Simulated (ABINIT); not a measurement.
# BaTe (Fm-3m): G0W0 with ABINIT, start to end, part 3 of 3

How does a plane-wave GW calculation on BaTe (Fm-3m) run from the first input to the gap?

ABINIT 10.8.3.22 (patched build); PBE and many-body steps on it, plane waves. Known limits of the many-body steps: not at the basis limit; exchange with frozen shells missing; no spin-orbit coupling; coarse k mesh.

So far. Step 4 (Empty states on the mesh, 2×2×2 mesh, 58 bands): On this mesh the gap is 1.541 eV. Step 5 (Screening, 2×2×2 mesh, 54 bands, screening to 98 eV): Local fields lower ε∞ by 17 %. On a Γ-centred mesh this coarse the value itself is usually too large, while a short band sum pulls it down.

The database entry behind the starting cell differs from later determinations by our own check (about 0.2 % short), so it need not match the best structure at ambient conditions.

### Step 6. Self-energy, 2×2×2 mesh, 54 bands, screening to 98 eV

The self-energy is evaluated for the states that the input lists, and the levels follow from it, in one-shot runs by the linearised quasiparticle equation.

This step: G0W0 on PBE, plane waves, norm-conserving pseudopotentials.

run.abi reads:

```
acell 3*1.0 Angstrom
rprim 
  -0.000000000000 3.493000000000 3.493000000000
  3.493000000000 -0.000000000000 3.493000000000
  3.493000000000 3.493000000000 -0.000000000000
ntypat 2
znucl 56 52
natom 2
typat 1 2
xred 
  0.000000000000 0.000000000000 0.000000000000
  0.500000000000 0.500000000000 0.500000000000
pp_dirpath "pseudos"
pseudos "Ba.upf, Te.upf"
ecut 34
ngkpt 2 2 2
nshiftk 1
shiftk 0 0 0
kptopt 1
chksymbreak 0
istwfk *1
occopt 1
irdwfk 1
optdriver 4
nband 54
gwcalctyp 0
ecutsigx 34
symsigma 1
nkptgw 2
kptgw 
  0.0000000000 0.0000000000 0.0000000000
  0.5000000000 0.5000000000 0.0000000000
bdgw 
  11 17
  12 15
ecuteps 3.6
irdscr 1
ppmodel 1
indata_prefix "in"
outdata_prefix "out"
tmpdata_prefix "tmp"
```

The run is started by

```bash
> abinit run.abi > log
```

Numbers of over 12 decimals in the logs are rounded to 6 here.

What it wrote:

```text
.Version 10.8.3.22 of ABINIT. v10.8.2 released Aug 2026.

 Symmetries : space group Fm -3 m (#225); Bravais cF (face-center cubic)
[... echo of the input left out ...]
== DATASET  1 ==================================================================
-   mpi_nproc: 1, omp_nthreads: -1 (-1 if OMP is not activated)

--- !DatasetInfo
iteration_state: {dtset: 1, }
dimensions: {natom: 2, nkpt: 3, mband: 54, nsppol: 1, nspinor: 1, nspden: 1, mpw: 5577, }
cutoff_energies: {ecut:  34.0, pawecutdg:  -1.0, }
electrons: {nelect:   2.60000000E+01, charge:   0.00000000E+00, occopt:   1.00000000E+00, tsmear:   1.00000000E-02, }

 SIGMA: Calculation of the GW corrections

 Based on a program developped by R.W. Godby, V. Olevano, G. Onida, and L. Reining.
 Incorporated in ABINIT by V. Olevano, G.-M. Rignanese, and M. Torrent.
.Using double precision arithmetic ; gwpc =  8

[... cell and pseudopotentials left out ...]
--------------------------------------------------------------------------------

 ==== K-mesh for the wavefunctions ====
 Number of points in the irreducible wedge :     3
[... list of points left out ...]
 Together with 48 symmetry operations and time-reversal symmetry
 yields     8 points in the full Brillouin Zone.

 ==== Q-mesh for screening function ====
 Number of points in the irreducible wedge :     3
[... list of points left out ...]
 Together with 48 symmetry operations and time-reversal symmetry
 yields     8 points in the full Brillouin Zone.

 vcoul_init : cutoff-mode = AUXILIARY_FUNCTION
 q-points for optical limit:   1
     1)      0.000010    0.000020    0.000030
 setmesh: FFT mesh size selected  =    50x   50x   50
          total number of points  =       125000

 Number of electrons calculated from density =   26.0000; Expected =   26.0000
 average of density, n =  0.045201
 r_s =    1.7415
 omega_plasma =   20.5084 [eV]

 === KS Band Gaps ===
  >>>> For spin  1
   Minimum direct gap =   1.9141 [eV], located at k-point      :   0.5000  0.5000  0.0000
   Fundamental gap    =   1.5408 [eV], Top of valence bands at :   0.0000  0.0000  0.0000
                                       Bottom of conduction at :   0.5000  0.5000  0.0000
 SIGMA fundamental parameters:
 PLASMON POLE MODEL  1
 number of plane-waves for SigmaX                 5577
 number of plane-waves for SigmaC and W            169
 number of plane-waves for wavefunctions          5577
 number of bands                                    54
 number of independent spin polarizations            1
 number of spinorial components                      1
 number of k-points in IBZ                           3
 number of q-points in IBZ                           3
 number of symmetry operations                      48
 number of k-points in BZ                            8
 number of q-points in BZ                            8
 number of frequencies for dSigma/dE                 9
 frequency step for dSigma/dE [eV]                0.25
 number of omega for Sigma on real axis              0
 max omega for Sigma on real axis  [eV]           0.00
 zcut for avoiding poles [eV]                     0.10

 EPSILON^-1 parameters (SCR file):
 dimension of the eps^-1 matrix on file            169
 dimension of the eps^-1 matrix used               169
 number of plane-waves for wavefunctions          5577
 number of bands                                    54
 number of q-points in IBZ                           3
 number of frequencies                               2
 number of real frequencies                          1
 number of imag frequencies                          1

 matrix elements of self-energy operator (all in [eV])

 Perturbative Calculation

--- !SelfEnergy_ee
iteration_state: {dtset: 1, }
kpoint     : [   0.000,    0.000,    0.000, ]
spin       : 1
KS_gap     :    2.952
QP_gap     :    3.990
Delta_QP_KS:    1.039
data: !SigmaeeData |
     Band     E0 <VxcDFT>   SigX SigC(E0)      Z dSigC/dE  Sig(E)    E-E0       E
       11   3.636 -11.650 -14.560   2.250   0.804  -0.243 -12.181  -0.531   3.105
       12   3.636 -11.650 -14.560   2.250   0.804  -0.243 -12.181  -0.531   3.105
       13   3.636 -11.650 -14.560   2.250   0.804  -0.243 -12.181  -0.531   3.105
       14   6.588  -8.112  -4.136  -3.361   0.824  -0.213  -7.605   0.507   7.095
       15   6.594  -8.447  -4.047  -3.410   0.809  -0.237  -7.647   0.800   7.394
       16   6.594  -8.447  -4.047  -3.410   0.809  -0.237  -7.647   0.800   7.394
       17   6.594  -8.447  -4.047  -3.410   0.809  -0.237  -7.647   0.800   7.394

--- !SelfEnergy_ee
iteration_state: {dtset: 1, }
kpoint     : [   0.500,    0.500,    0.000, ]
spin       : 1
KS_gap     :    1.914
QP_gap     :    3.013
Delta_QP_KS:    1.099
data: !SigmaeeData |
     Band     E0 <VxcDFT>   SigX SigC(E0)      Z dSigC/dE  Sig(E)    E-E0       E
       12   3.263 -11.355 -14.238   2.206   0.803  -0.245 -11.899  -0.544   2.718
       13   3.263 -11.355 -14.238   2.206   0.803  -0.245 -11.899  -0.544   2.718
       14   5.177  -7.544  -3.643  -3.222   0.818  -0.222  -6.989   0.555   5.731
       15   8.114 -10.441  -5.557  -3.372   0.820  -0.220  -9.201   1.240   9.354

== END DATASET(S) ==============================================================
================================================================================

 -outvars: echo values of variables after computation  --------
           etotal      0.0000000000E+00
            nband          54
             nkpt           3
          spgroup         225
 [... the other variables as echoed above ...]

 Calculation completed.
```

Numbers from this step:

* G0W0 gap on the points computed: 2.626 eV
* starting gap on the mesh: 1.541 eV
* k of the valence top: 0, 0, 0
* k of the conduction bottom: 0.5, 0.5, 0
* Z at the valence top: 0.804
* Z at the conduction bottom: 0.818
* least direct G0W0 gap on the computed points: 3.013 eV

The gap on the mesh goes from 1.54 eV to 2.63 eV, a correction of +1.09 eV.

Limits: finite bands, cutoff and mesh; exchange with frozen shells missing; no spin-orbit coupling; coarse k mesh. v1 is the top filled band, c1 the lowest empty one. The levels before and after the correction (eV, zero at the valence-band top of each column):

|  | conduction bottom | valence top |
| --- | --- | --- |
| Kohn-Sham | 1.54 | 0.00 |
| G0W0 | 2.63 | 0.00 |

|  | level | energy (eV) |
| --- | --- | --- |
| Kohn-Sham | Γ v3-v1 | 0.000 |
| Kohn-Sham | Γ c1 | 2.952 |
| Kohn-Sham | Γ c2-c4 | 2.958 |
| Kohn-Sham | (0.5 0.5 0) v2-v1 | -0.373 |
| Kohn-Sham | (0.5 0.5 0) c1 | 1.541 |
| Kohn-Sham | (0.5 0.5 0) c2 | 4.478 |
| G0W0 | Γ v3-v1 | 0.000 |
| G0W0 | Γ c1 | 3.990 |
| G0W0 | Γ c2-c4 | 4.289 |
| G0W0 | (0.5 0.5 0) v2-v1 | -0.387 |
| G0W0 | (0.5 0.5 0) c1 | 2.626 |
| G0W0 | (0.5 0.5 0) c2 | 6.249 |

### Step 8. Summary of results

- PBE gap: 1.54 eV, indirect
- G0W0 gap on the mesh: 2.63 eV
- GW settings: 2×2×2 mesh, 54 bands, screening to 98 eV, Godby-Needs plasmon pole
- known limits: not at the basis limit; exchange with frozen shells missing; no spin-orbit coupling; coarse k mesh

**Reading.** G0W0 moves the gap on the mesh from 1.54 eV to 2.63 eV (+1.09 eV), with Z of 0.80 and 0.82 at the edges. Local fields lower the RPA ε∞ on this mesh from 13.84 to 11.44; a Γ-centred mesh this coarse tends to raise both, most where the direct gap is narrow, while a short band sum lowers them. Only 2 of the mesh's irreducible points were corrected, so a valley elsewhere could overtake. The dearest step here is «bands along the symmetry lines». Bands and cutoff are finite, so the gap is not at the basis limit. The miss can reach some tenths of an eV and take either sign; the mesh is an error of its own. In the G0W0 run levels were corrected at 2 k points alone, so a gap called «on the mesh» is the least over those, and an edge elsewhere would be missed. The 2×2×2 mesh is coarse for this cell, which bears on the long-range parts of exchange and screening. The norm-conserving file of at least one element keeps a d shell over frozen s and p shells of the same row. Exchange with those shells is missing from the self-energy, an error of 0.3 to 0.9 eV in cases checked, whose sign depends on which edge lies on those atoms. The many-body steps are scalar-relativistic: spin-orbit coupling is not in them.

[Paths, hosts, dates, memory and timing lines, banners, echoed tables and standing remarks are left out of the program output.]

[Logs are printed without paths, hosts, clocks, repeated set-up lines and the standing remarks that a program may print on its own settings, such as how far it seeks lower states.]

[Runs of the session that timed out or met a known fault of the program may be left out.]

[Hosts, paths, dates, database ids (printed as entryN), source tags and the programs' standing remarks are cut or masked in the printed files.]

[G0W0 gaps are taken among the corrected bands and points alone; a level outside them can change the order at an edge.]

[Where the unnamed code stands beside ABINIT at settings called matched, ABINIT's density can come from a denser mesh and the files from another edition; pairs whose starting gaps differed by over 0.03 eV were left out, so agreement reads better than it is.]
